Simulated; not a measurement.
System: Ba2SrN2.

The cell holds 5 atoms: 2 Ba, 1 Sr and 2 N. Its edges and angles: a = 3.902 Å, b = 3.902 Å, c = 20.950 Å, α = 90.0°, β = 90.0°, γ = 120.0°. It derives from Ba2SrN2. One layer cut from layered Ba2SrN2. Vacuum lies along c.

```xyz
5
Lattice="3.9021 0.0000 0.0000 -1.9511 3.3793 0.0000 0.0000 0.0000 20.9500" Properties=species:S:1:pos:R:3
Ba    0.0000    0.0000    7.5023
Ba    0.0000    2.2529   13.4477
Sr    1.9511    1.1264   10.4750
N     0.0000    0.0000   12.1871
N     0.0000    2.2529    8.7629
```

Method: DFT, PBE, plane-wave PAW, default files, scalar-relativistic, independent-particle optical response without local fields. Run with response mesh 15×15×1, line width 0.3 eV, cutoff 420 eV, Fermi-Dirac occupations, smearing width 0.1 eV, geometry relaxed. Values taken over the cell's volume include its vacuum. Excitons and phonon-assisted transitions are missing, and so are local fields; PBE gaps are as a rule too small, which pulls the onset down and the polarisability up.

Give the Im polarisability per area against photon energy at this level of theory.

Light drives vertical transitions, so the absorption sets in only above the least direct gap, 0.45 eV, apart from the broadening. The Im polarisability per area, E ∥ x or y has its highest peak at 3.25 eV. It passes 3 % of its top at 0.15 eV.

Im polarisability per area, E ∥ x or y against photon energy; read off at these points:

```tsv
photon energy (eV)	Im polarisability per area, E ∥ x or y (Å)
0.00	0
0.50	3.72
1.00	6.11
1.50	5.10
2.00	5.66
2.50	5.88
3.00	9.82
3.25	11.3
3.50	9.31
4.00	3.80
4.50	2.27
5.00	3.06
5.40	3.44
5.50	3.41
6.00	2.65
6.50	1.91
7.00	2.37
7.50	2.28
8.00	1.88
8.50	1.79
9.00	1.97
9.50	1.15
10.00	0.685
10.50	0.885
11.00	0.536
11.50	0.577
12.00	0.731
12.50	0.995
13.00	0.695
13.50	0.705
14.00	1.33
14.50	1.84
15.00	1.42
15.50	1.21
16.00	1.25
16.50	1.24
17.00	1.15
17.50	1.04
18.00	1.25
18.50	1.21
19.00	1.27
19.50	1.07
20.00	0.957
```

Run time: 54 s on 4 threads of AMD EPYC 9R45 (Zen 5), shared host (SCF and optical response, PBE, Ba2SrN2, 5 atoms, k-mesh 10×10×1, cutoff 420 eV, dense mesh 15×15×1).

[Logs are printed without paths, hosts, clocks, repeated set-up lines and the standing remarks that a program may print on its own settings, such as how far it seeks lower states.]

[Hosts, paths, dates, database ids (printed as entryN), source tags and the programs' standing remarks are cut or masked in the printed files.]
